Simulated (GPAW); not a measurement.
# Calculated records

```
Core-hole calculation of the F K edge in KCrF3 (C2/m)
1.0
     3.98826   -4.28773    0.00000
     3.98826    4.28773    0.00000
    -3.98187    0.00000    4.25346
Cr K F
2 2 6
Direct
  0.50000 0.50000 0.50000
  0.00000 0.00000 0.50000
  0.74840 0.25160 0.00000
  0.25160 0.74840 0.00000
  0.72000 0.72000 0.44200
  0.28000 0.28000 0.55800
  0.26950 0.73050 0.50000
  0.73050 0.26950 0.50000
  0.20200 0.20200 0.96300
  0.79800 0.79800 0.03700
# method: X-ray absorption from dipole matrix elements to empty bands, plane-wave PAW LDA+U (and 1 further level or step)
# program: GPAW 26.7.0
# settings of one run: Hubbard u Cr: 3 eV, absorber element F, edge K, core hole FCH, cutoff 500 eV, 3×3×3 k-mesh, smearing width 0.02 eV, collinear spin, charge keyword 0 e, hole distance 5.826 Å, k mesh spectrum 4×4×4, empty bands 100, core width tabulated 0.2089 eV, starting moments 3 3 0 0 0 0 0 0 0 0 μB
# cost: 5 runs, 6.4 min in all on 4 MPI ranks of AMD EPYC 9R14 (Zen 4), shared host (the runs of this entry)
# notes: The holes are only 5.8 Å apart, so the shape is probably not converged with cell size; no larger cell was run here. The mesh is coarse (0.37 Å⁻¹ between points), so small maxima may be mesh ripples. The structure is a published determination, not relaxed.
# absorber and edge: F K, atom 5 of the ground-state input (counted from 1)
# surroundings: 1 Cr at 2.00 Å and 1 Cr at 2.02 Å (bent, 166°, site symmetry m)
# highest intensity below 16 eV: 4.7 eV above the zero, height 2.03
# photon energy of the zero (spin-polarised hole, raw): 680.2 eV (LDA puts this hole about 5 eV below PBE, itself good to a few eV)
```

[Logs are printed without paths, hosts, clocks, repeated set-up lines and the standing remarks that a program may print on its own settings, such as how far it seeks lower states.]

[Hosts, paths, dates, database ids (printed as entryN), source tags and the programs' standing remarks are cut or masked in the printed files.]

[Lists of maxima count a maximum above −3 eV only where it reaches 4 % of the highest in the window and stands out from its surroundings by 2 % of it (1.5 % where it reaches 55 %); shoulders and weaker maxima are passed over, and of the rest the first, up to two pre-edge ones and the few strongest are named.]
